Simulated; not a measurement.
# Quasiparticle gap of KNbO3 (P4mm), part 2 of 2

Aim: the quasiparticle gap of KNbO3 (P4mm), starting from LDA.

LDA, then G0W0 on it, plane waves, PAW. Known limits of the many-body steps: finite bands, screening cutoff and k mesh; no spin-orbit coupling in G0W0.

So far. Step 2 (Bands along the symmetry lines): Over mesh and path the gap is 1.506 eV, from k = (0.500, 0.500, 0.500) to k = Γ. The least direct gap found is 2.368 eV, at k = (0.000, 0.000, 0.050).

In doubt: masses and optical values from hybrid runs of this build are listed as unsure (in some of the runs), which bears on the screening that GW takes from such a start.

## 3. G0W0 on the 4×4×4 mesh

G0W0 replaces the xc potential by a self-energy built once from the orbitals of the start. Levels are corrected in the window of bands that the input names, at points of the mesh.

This step: G0W0 on LDA, plane waves, PAW.

Contents of input.yaml:

```yaml
crystal:
  lattice:
    - [3.996, 0.0, 0.0]
    - [0.0, 3.996, 0.0]
    - [0.0, 0.0, 4.063]
  atoms:
    - { symbol: K, position: [0.0, 0.0, 0.018] }
    - { symbol: Nb, position: [0.5, 0.5, 0.5] }
    - { symbol: O, position: [0.5, 0.5, 0.044] }
    - { symbol: O, position: [0.5, 0.0, 0.54] }
    - { symbol: O, position: [0.0, 0.5, 0.54] }
kpoints:
  mp_grid: { grid: [4, 4, 4] }
hamiltonian:
  xc: lda
scf:
  occupations: { method: fixed }
gw:
  n_empty_bands: 513
  ecut_chi: 230.0
  qp_bands: [v2, c2]
  qp_kpoints: band_edges
  screening: { model: contour_deformation }
```

Started as:

```console
> dft run input.yaml --threads 2 --pin off --max-ram 92160MiB --backend cuda --events-out ev --progress --plain --runs-dir out --devices 1 --max-vram 13GiB  # rebuilt from the run's record
```

Numbers of over 12 decimals in the logs are rounded to 6 here.

The program printed:

```text
GPUs: using 1 of 1 available (devices: 1).
[...]
GPU FFT provider: cuFFT
GPU libraries: cuBLAS 13.8.2, cuFFT 12.4.0, cuSOLVER 12.3.4
Crystal: 5 atoms, lattice volume = 64.878 Å³
Basis set: ecut = 420 eV, 1277 PW (Γ)
Bands: 25, of which v1, the nominal top of the filled ones, is band 20 counted from 1 (19 counted from 0)
Symmetry: 8 space group operations
[...]
k-points: 18 of 64 (time reversal used)
[...]
GPU buffer pool allocated for 21870 grid points (all kernels)
[...]
SCF iter   1: F=—  HF=-7610.273586 eV  |F-HF|=—  |Δ(HF+E_count)|=         —  Δρ=1.85e-2  dr2=2.02e-1  ethr=1.77e-3  ⟨swp⟩=4.7  Hψ=1926  notcnv=0  defer=42
[...]
SCF iter   8: F=-7610.228302 eV  HF=-7610.228302 eV  |F-HF|=7.41e-10  |Δ(HF+E_count)|=   1.55e-9  Δρ=3.81e-6  dr2=8.00e-9  ethr=2.50e-10  ⟨swp⟩=7.0  Hψ=1487  notcnv=0
SCF 1 converged in 8 iterations: F = -7610.228302 eV  dr2 = 8.00e-9
[...]
NSCF: frozen V_eff on 18 k-points, pencils in batches of 32, up to order 100
the band table was solved once the SCF had ended and its energy, with any forces and stress, was formed, with the checks that follow a solve (1994 applications of the Hamiltonian). They found nothing against the state; the energy, forces and stress were not computed again (output.eigenvalues in the input reference)
[...]
NSCF: frozen V_eff on 18 k-points
G₀W₀ screening: q 1/18
[... further progress lines ...]
SCF converged after 8 iterations
Free energy (F): -7610.228302 eV
[...]
Internal energy: -7610.228302 eV  (E = F + TS)
E sigma→0 (E₀):  -7610.228302 eV
Fermi energy:    7.943369 eV
[...]
--- Band table (eV; the first three rows and the last of 18) ---
  k-point 0: bands = [... 16 lower, 6.7506, 6.8863, 7.0799, 7.0799, 9.4457, 10.1128, 10.1128, 13.4693, ... 1 higher]
  k-point 1: bands = [... 16 lower, 6.2187, 6.5251, 7.1026, 7.1026, 9.5007, 11.1491, 11.1491, 13.4825, ... 1 higher]
  k-point 2: bands = [... 16 lower, 5.8582, 6.3168, 7.0922, 7.0922, 9.5575, 12.1661, 12.1661, 13.4927, ... 1 higher]
  k-point 17: bands = [... 16 lower, 4.0018, 7.7376, 7.7376, 7.9434, 13.1706, 13.1706, 13.1791, 16.3202, ... 1 higher]
--- G₀W₀: contour deformation, 7 samples at zero and on the imaginary axis and 2 off it, 64 q-points, 513 empty bands' worth ---
  eigenvalues of the whole cell's RPA ε∞ on this k-mesh (on a slab, of 1 + 4πα/V) = 5.0238, 6.1975, 6.1975; static W/v taken at q = 0 is 0.172190
  bands read: the sum over 533 bands ends inside a degenerate multiplet in 2 slots, whose members it reads at an even weight; the widest, k=0: bands 533 to 534 (counted from 1) at 1/2 each
  gw.qp_kpoints: band_edges: 8 of 18 stored k-points solved, in 1 pass; an edge of the gap read off the rows below is read off those points alone
    valence top: of the k-points left out ik 13 came nearest to being solved in a further pass, in band 20 (counted from 1, as in the quasiparticle table): it holds the edge there only if its correction is more favourable than any solved in that band by at least 0.525 eV; those differ by 0.047 eV
    conduction bottom: of the k-points left out ik 3 came nearest to being solved in a further pass, in band 21 (counted from 1, as in the quasiparticle table): it holds the edge there only if its correction is more favourable than any solved in that band by at least 0.705 eV; those differ by 0.082 eV
    ik  band        ε_KS         Σx   Σc(E_QP)       V_xc       Z   E_QP_lin       E_QP  E_QP is
     0    19      7.0799   -25.5188     4.2062   -20.8085  0.7104     6.5696     6.5758  root
     0    20      7.0799   -25.5188     4.2062   -20.8085  0.7104     6.5696     6.5758  root
     0    21      9.4457   -12.4832    -5.1031   -18.5014  0.7744    10.3747    10.3607  root
     0    22     10.1128   -13.4463    -4.7136   -19.0850  0.7665    11.0522    11.0377  root
     1    19      7.1026   -25.8711     4.2411   -21.1112  0.7137     6.5775     6.5839  root
     1    20      7.1026   -25.8711     4.2411   -21.1112  0.7137     6.5775     6.5839  root
     1    21      9.5007   -12.5713    -5.1439   -18.6334  0.7732    10.4331    10.4188  root
     1    22     11.1491   -14.2440    -5.0110   -20.2109  0.7486    12.1240    12.1050  root
     2    19      7.0922   -26.0032     4.2484   -21.2303  0.7155     6.5613     6.5677  root
     2    20      7.0922   -26.0032     4.2484   -21.2303  0.7155     6.5613     6.5677  root
     2    21      9.5575   -12.6670    -5.1864   -18.7747  0.7720    10.4932    10.4787  root
     2    22     12.1661   -14.9959    -5.5246   -21.5113  0.7258    13.1848    13.1568  root
     8    19      6.4695   -24.6283     4.5974   -19.4831  0.6916     5.9119     5.9217  root
     8    20      7.7014   -25.7779     4.3447   -20.9167  0.7104     7.1789     7.1849  root
     8    21     12.0900   -15.1296    -5.5645   -21.6121  0.7163    13.0345    13.0080  root
     8    22     12.1992   -15.0243    -5.5696   -21.5877  0.7248    13.2214    13.1930  root
    14    19      7.3782   -25.1753     4.4051   -20.2712  0.7033     6.8729     6.8792  root
    14    20      7.7202   -25.8224     4.3457   -20.9598  0.7105     7.1975     7.2034  root
    14    21     12.5139   -14.7091    -5.8459   -21.5516  0.7207    13.5410    13.5104  root
    14    22     12.5295   -14.6386    -5.9683   -21.5386  0.7114    13.4918    13.4612  root
    15    19      6.3374   -24.6282     4.5047   -19.5309  0.7001     5.7344     5.7449  root
    15    20      7.9084   -25.8395     4.3730   -20.9886  0.7073     7.4255     7.4306  root
    15    21     12.2038   -15.1541    -5.5000   -21.6212  0.7232    13.1972    13.1709  root
    15    22     12.2038   -15.1541    -5.5000   -21.6212  0.7232    13.1972    13.1709  root
    16    19      7.1772   -25.1343     4.3656   -20.2286  0.7075     6.6300     6.6372  root
    16    20      7.9254   -25.8822     4.3731   -21.0315  0.7074     7.4428     7.4479  root
    16    21     12.5987   -14.7852    -5.8560   -21.6237  0.7165    13.6098    13.5813  root
    16    22     12.5987   -14.7852    -5.8560   -21.6237  0.7165    13.6098    13.5813  root
    17    19      7.7376   -25.8655     4.3459   -21.0023  0.7106     7.2145     7.2204  root
    17    20      7.9434   -25.9252     4.3736   -21.0734  0.7075     7.4601     7.4652  root
    17    21     13.1706   -14.8364    -6.3457   -22.1718  0.7006    14.1974    14.1604  root
    17    22     13.1706   -14.8364    -6.3457   -22.1718  0.7006    14.1974    14.1604  root
```

It took 25 s on 1 × NVIDIA H100 80GB HBM3 (shared by 6 runs) with 2 threads of AMD EPYC 7R13 (Zen 3), shared host; peak memory 2.1 GiB; 41 s of CPU time.

This step gave:

| Quantity | Value |
| --- | --- |
| bands summed | 533 |
| RPA ε∞ on this mesh (eigenvalues) | 5.024, 6.198, 6.198 |
| plane waves in the screening matrix | 487 |
| q-points in the mesh | 64 |
| G0W0 gap over the corrected points | 2.896 eV |
| k of the valence top | -0.5, -0.5, -0.5 |
| k of the conduction bottom | 0, 0, 0 |
| starting gap on the mesh | 1.502 eV |
| Z at the valence top | 0.7075 |
| Z at the conduction bottom | 0.7744 |
| least direct G0W0 gap over the corrected points | 3.785 eV |

Over 8 of 18 irreducible mesh points the G0W0 gap is 2.896 eV, from k = (-0.500, -0.500, -0.500) to k = Γ. The LDA gap of this run on the mesh is 1.502 eV. The two states that bound the G0W0 gap lie that far apart at the start, so the correction of the gap is 2.896 − 1.502 = +1.394 eV. The start of this run differs from the step before in mesh (6×6×6 and 4×4×4).

Labels follow the order of the start: v1 is the top filled band, c1 the lowest empty one; levels that stay degenerate share a row, the window can cut a multiplet, doubted levels are not marked in this list, bands outside the window were not corrected, and the list may be a part of the corrected levels. Levels before and after the correction, in eV, zero at the valence-band top of each column:

```
           conduction bottom  valence top
Kohn-Sham               1.50         0.00
     G0W0               2.90         0.00
```

```
                            level  occupation  energy (eV)
Kohn-Sham                 Γ v2-v1           2       -0.863
Kohn-Sham                    Γ c1           0        1.502
Kohn-Sham                    Γ c2           0        2.169
Kohn-Sham     (-0.5 -0.5 -0.5) v2           2       -0.206
Kohn-Sham     (-0.5 -0.5 -0.5) v1           2        0.000
Kohn-Sham  (-0.5 -0.5 -0.5) c1-c2           0        5.227
     G0W0                 Γ v2-v1           2       -0.889
     G0W0                    Γ c1           0        2.896
     G0W0                    Γ c2           0        3.572
     G0W0     (-0.5 -0.5 -0.5) v2           2       -0.245
     G0W0     (-0.5 -0.5 -0.5) v1           2        0.000
     G0W0  (-0.5 -0.5 -0.5) c1-c2           0        6.695
```

The parts of the quasiparticle energy for the two states that bound the G0W0 gap, in eV on the run's own scale (QP = start + Σx + Σc − Vxc, with Σc at the quasiparticle energy):

```
             edge                         k  band  start       Σx      Σc      Vxc      Z      QP
      valence top  (-0.500, -0.500, -0.500)    20  7.943  −25.925   4.374  −21.073  0.708   7.465
conduction bottom                         Γ    21  9.446  −12.483  −5.103  −18.501  0.774  10.361
```

## 4. Spin-orbit coupling

This run has two-component orbitals with spin-orbit coupling.

This step: DFT, LDA with spin-orbit coupling, plane waves, PAW.

input.yaml, the sections that differ from step 3:

```yaml
kpoints:
  mp_grid: { grid: [6, 6, 6] }
  band_path:
    path:
      - [0.0, 0.0, 0.0]
      - [0.0, 0.5, 0.0]
      - [0.5, 0.5, 0.0]
      - [0.0, 0.0, 0.5]
      - [0.0, 0.5, 0.5]
      - [0.5, 0.5, 0.5]
      - [0.0, 0.0, 0.05]
    npoints: 1
scf:
  occupations: { method: fixed }
  n_extra_bands: 10
magnetization:
  noncollinear: true
  spin_orbit: true
output:
  eigenvalues: true
# crystal, hamiltonian: as in step 3
# gw: removed
```

The program printed:

```text
[...]
GPUs: using 1 of 1 available (devices: 1).
[...]
non-collinear run that drives no moment, with spin-orbit: no starting moment large enough to seed its density (crystal.atoms[].spin), no starting occupations that ask for one, no magnetisation constraint and no magnetic field, so the semilocal B_xc is pinned to zero
[...]
GPU FFT provider: cuFFT
GPU libraries: cuBLAS 13.8.2, cuFFT 12.4.0, cuSOLVER 12.3.4
Crystal: 5 atoms, lattice volume = 64.878 Å³
Basis set: ecut = 420 eV, 1277 PW (Γ)
Bands: 50, of which v1, the nominal top of the filled ones, is band 40 counted from 1 (39 counted from 0)
Symmetry: 8 space group operations + 8 with time reversal
[...]
k-points: 40 of 216 (time reversal used)
Projection manifold: j_resolved (fully-relativistic pseudo-atomic orbitals)
[...]
GPU buffer pool allocated for 21870 grid points (all kernels)
[...]
SCF iter   1: F=—  HF=-7612.733119 eV  |F-HF|=—  |Δ(HF+E_count)|=         —  Δρ=7.16e-2  dr2=4.52e0  dr2_m=0.00e0 (ungated)  ethr=3.10e-3  |M|=0.00e0 ∫|m|=0.00e0 μB  |m|>n=0.0e0 m-floor=0.0e0 τ_xc=0.0e0  β_m=0.30  ⟨swp⟩=4.8  Hψ=7966  notcnv=0  defer=195
[...]
spin=Noncollinear: Resta preconditioning applied to the charge; magnetization (m_x, m_y, m_z) channels mix plain (no charge-response kernel on spin).
SCF iter   2: F=—  HF=-7611.837327 eV  |F-HF|=—  |Δ(HF+E_count)|=   8.96e-1  Δρ=4.73e-2  dr2=1.68e0  dr2_m=0.00e0 (ungated)  ethr=3.10e-3  |M|=0.00e0 ∫|m|=0.00e0 μB  |m|>n=0.0e0 m-floor=0.0e0 τ_xc=0.0e0  β_m=0.49  ⟨swp⟩=2.8  Hψ=3616  notcnv=0  defer=188
[...]
SCF iter  10: F=-7611.228309 eV  HF=-7611.228309 eV  |F-HF|=4.34e-9  |Δ(HF+E_count)|=   1.02e-7  Δρ=3.15e-6  dr2=6.02e-9  dr2_m=0.00e0 (ungated)  ethr=2.50e-10  |M|=0.00e0 ∫|m|=0.00e0 μB  |m|>n=0.0e0 m-floor=0.0e0 τ_xc=0.0e0  ⟨swp⟩=12.2  Hψ=7481  notcnv=0
SCF 1 converged in 10 iterations: F = -7611.228309 eV  dr2 = 6.02e-9
[...]
SCF converged after 10 iterations
Magnetization: |M| = 0.0000 μB,  M = (+0.0000, +0.0000, +0.0000) μB
Absolute magnetization: 0.0000 μB (∫|m|)
  site 0: m = (+0.0000, +0.0000, +0.0000) μB, |m| = 0.0000 μB  (R = 1.15 Å)
  site 1: m = (+0.0000, +0.0000, +0.0000) μB, |m| = 0.0000 μB  (R = 0.76 Å)
  site 2: m = (+0.0000, +0.0000, +0.0000) μB, |m| = 0.0000 μB  (R = 0.76 Å)
  site 3: m = (+0.0000, +0.0000, +0.0000) μB, |m| = 0.0000 μB  (R = 0.83 Å)
  site 4: m = (+0.0000, +0.0000, +0.0000) μB, |m| = 0.0000 μB  (R = 0.83 Å)
Free energy (F): -7611.228309 eV
[...]
Internal energy: -7611.228309 eV  (E = F + TS)
E sigma→0 (E₀):  -7611.228309 eV
Fermi energy:    7.945386 eV
[...]
--- Band table (eV; the first three rows and the last of 40) ---
  k-point 0: bands = [... 36 lower, 7.0640, 7.0640, 7.1041, 7.1041, 9.4493, 9.4493, 10.0788, 10.0788, ... 6 higher]
  k-point 1: bands = [... 36 lower, 7.0767, 7.0767, 7.1291, 7.1291, 9.4780, 9.4780, 10.6074, 10.6074, ... 6 higher]
  k-point 2: bands = [... 36 lower, 7.0689, 7.0689, 7.1346, 7.1346, 9.5348, 9.5348, 11.6156, 11.6156, ... 6 higher]
  k-point 39: bands = [... 36 lower, 7.7410, 7.7410, 7.9454, 7.9454, 13.1315, 13.1315, 13.1399, 13.1399, ... 6 higher]
```

Wall time 7.4 s (1 × NVIDIA H100 80GB HBM3 (shared by 6 runs) with 2 threads); peak memory 0.94 GiB; 9.7 s of CPU time.

This step gave:

| Item | Value |
| --- | --- |
| gap | 1.504 eV |
| valence top at | A |
| conduction bottom at | Γ |
| least direct gap | 2.344 eV |

Over mesh and listed points the gap is 1.504 eV, from k = (0.500, 0.500, 0.500) to k = Γ. The least direct gap found is 2.344 eV, at k = (0.000, 0.000, 0.050). LDA+SOC against LDA: 1.504 − 1.506 = −0.002 eV, with the same mesh, set of files (read in its fully relativistic form for the spin-orbit run) and cutoff, and both edges at the same k points. The spin-orbit run sees mesh and listed points alone, so its gap is an upper bound: the coupling can move an edge off these points, the more so as this crystal has no centre of inversion, and the change over the zone, its sign included where it is small, is not known.

## 5. Side by side

Each gap is the least one over the points named; times are wall times on shared hosts, not benchmarks. A G0W0 time includes the run's own self-consistent start. Runs with listed points see these and the mesh alone, so an edge that moves elsewhere is missed. Rows marked * are further runs, not shown as steps, whose inputs differ from the G0W0 step on the same start in the columns given; solver thresholds can differ too. Symmetry makes (0.500, 0.500, 0.500) and (-0.500, -0.500, -0.500) one point.

```
    level   mesh       files, cutoff    bands summed, screening                           points  gap (eV)               valence top  conduction bottom  least direct gap (eV)   time
      LDA  6×6×6  soft_2 PAW, 420 eV                          -                    mesh and path     1.506     (0.500, 0.500, 0.500)                  Γ                  2.368  3.5 s
  LDA+SOC  6×6×6  soft_2 PAW, 420 eV                          -           mesh and listed points     1.504     (0.500, 0.500, 0.500)                  Γ                  2.344  7.4 s
G0W0@LDA*  4×4×4  soft_2 PAW, 420 eV                 104, 69 eV  8 of 18 irreducible mesh points     2.817  (-0.500, -0.500, -0.500)                  Γ                  3.706    7 s
G0W0@LDA*  4×4×4  soft_2 PAW, 420 eV                258, 138 eV  8 of 18 irreducible mesh points     2.814  (-0.500, -0.500, -0.500)                  Γ                  3.708   11 s
 G0W0@LDA  4×4×4  soft_2 PAW, 420 eV                533, 230 eV  8 of 18 irreducible mesh points     2.896  (-0.500, -0.500, -0.500)                  Γ                  3.785   25 s
G0W0@LDA*  4×4×4  soft_2 PAW, 420 eV  533, 230 eV, plasmon pole  8 of 18 irreducible mesh points     2.823  (-0.500, -0.500, -0.500)                  Γ                  3.741   20 s
```

## 6. Results

```
LDA gap over mesh and path                        : 1.506 eV, from k = (0.500, 0.500, 0.500) to k = Γ
G0W0@LDA gap over 8 of 18 irreducible mesh points : 2.896 eV, from k = (-0.500, -0.500, -0.500) to k = Γ
LDA+SOC gap over mesh and listed points           : 1.504 eV
GW settings                                       : 4×4×4 mesh, 513 empty bands, screening to 230 eV
known limits                                      : finite bands, screening cutoff and k mesh; no spin-orbit coupling in G0W0
```

**Reading.** Over 8 of 18 irreducible mesh points the G0W0 gap is 2.896 eV, from k = (-0.500, -0.500, -0.500) to k = Γ. The LDA gap of this run on the mesh is 1.502 eV. The two states that bound the G0W0 gap lie that far apart at the start, so the correction of the gap is 2.896 − 1.502 = +1.394 eV. The valence state moves by 7.465 − 7.943 = −0.478 eV and the conduction state by 10.361 − 9.446 = +0.915 eV, on the run's own scale; with 104 bands the edge states move by +0.060 and +1.375 eV, so the split between the edges depends on the bands and cutoff. Both edges that LDA shows over mesh and path lie at k points where levels were corrected. Levels at other points were not corrected, so a lower G0W0 gap elsewhere in the zone is not ruled out. From 104 bands and 69 eV to 533 bands and 230 eV the gap moves by 2.896 − 2.817 = +0.079 eV (rung by rung 2.817, 2.814, 2.896 eV); bands and screening cutoff rise together, so their parts are not told apart. The gap turns back along the series (2.817, 2.814, 2.896 eV), so no line is drawn and the limit is not known. With the plasmon pole model in place of the contour deformation model and all else as in the G0W0@LDA row with 533 bands, the gap differs by 2.823 − 2.896 = −0.073 eV. G0W0 on other starts in this series, not shown as steps and not all at these settings: 3.214 eV on HSE06 (4×4×4, soft_2 PAW, 533 bands, 230 eV) and 3.454 eV on PBE0 (4×4×4, soft_2 PAW, 533 bands, 230 eV). LDA+SOC against LDA: 1.504 − 1.506 = −0.002 eV, with the same mesh, set of files (read in its fully relativistic form for the spin-orbit run) and cutoff, and both edges at the same k points. The spin-orbit run sees mesh and listed points alone, so its gap is an upper bound: the coupling can move an edge off these points, the more so as this crystal has no centre of inversion, and the change over the zone, its sign included where it is small, is not known. What spin-orbit coupling does to the G0W0 levels was not computed, so no sum with the G0W0 gap is formed. The G0W0 runs are scalar-relativistic. No pair of G0W0 runs that differ in the mesh alone is shown (4×4×4 is a supercell whose nearest images lie 16 Å apart), so the error from the mesh is not known here. G0W0@LDA runs of this series with other atomic data on the same mesh, not shown as steps, give 2.943 eV (hard PAW, 930 eV, 781 bands, screening to 299 eV); where bands and cutoffs differ too, the part of the files is not isolated.

[Paths, hosts, dates, memory and timing lines, banners, echoed tables and standing remarks are left out of the program output.]

[Logs are printed without paths, hosts, clocks, repeated set-up lines and the standing remarks that a program may print on its own settings, such as how far it seeks lower states.]

[Runs of the session that timed out or met a known fault of the program may be left out.]

[Cells called generated may have been cut or substituted from an entry of the Crystallography Open Database or the Materials Project.]

[Hosts, paths, dates, database ids (printed as entryN), source tags and the programs' standing remarks are cut or masked in the printed files.]

[Where an RPA ε∞ is given, it is that of the G0W0 mesh and is not shown converged in it. Names of k-points follow the symmetry that the program found, which can be lower than the space group named. Band edges on a path are those of the sampled points; other points can move an edge, and change direct to indirect where valleys lie close.]

[Hybrid gaps are those of their k-mesh and are not shown converged in it.]
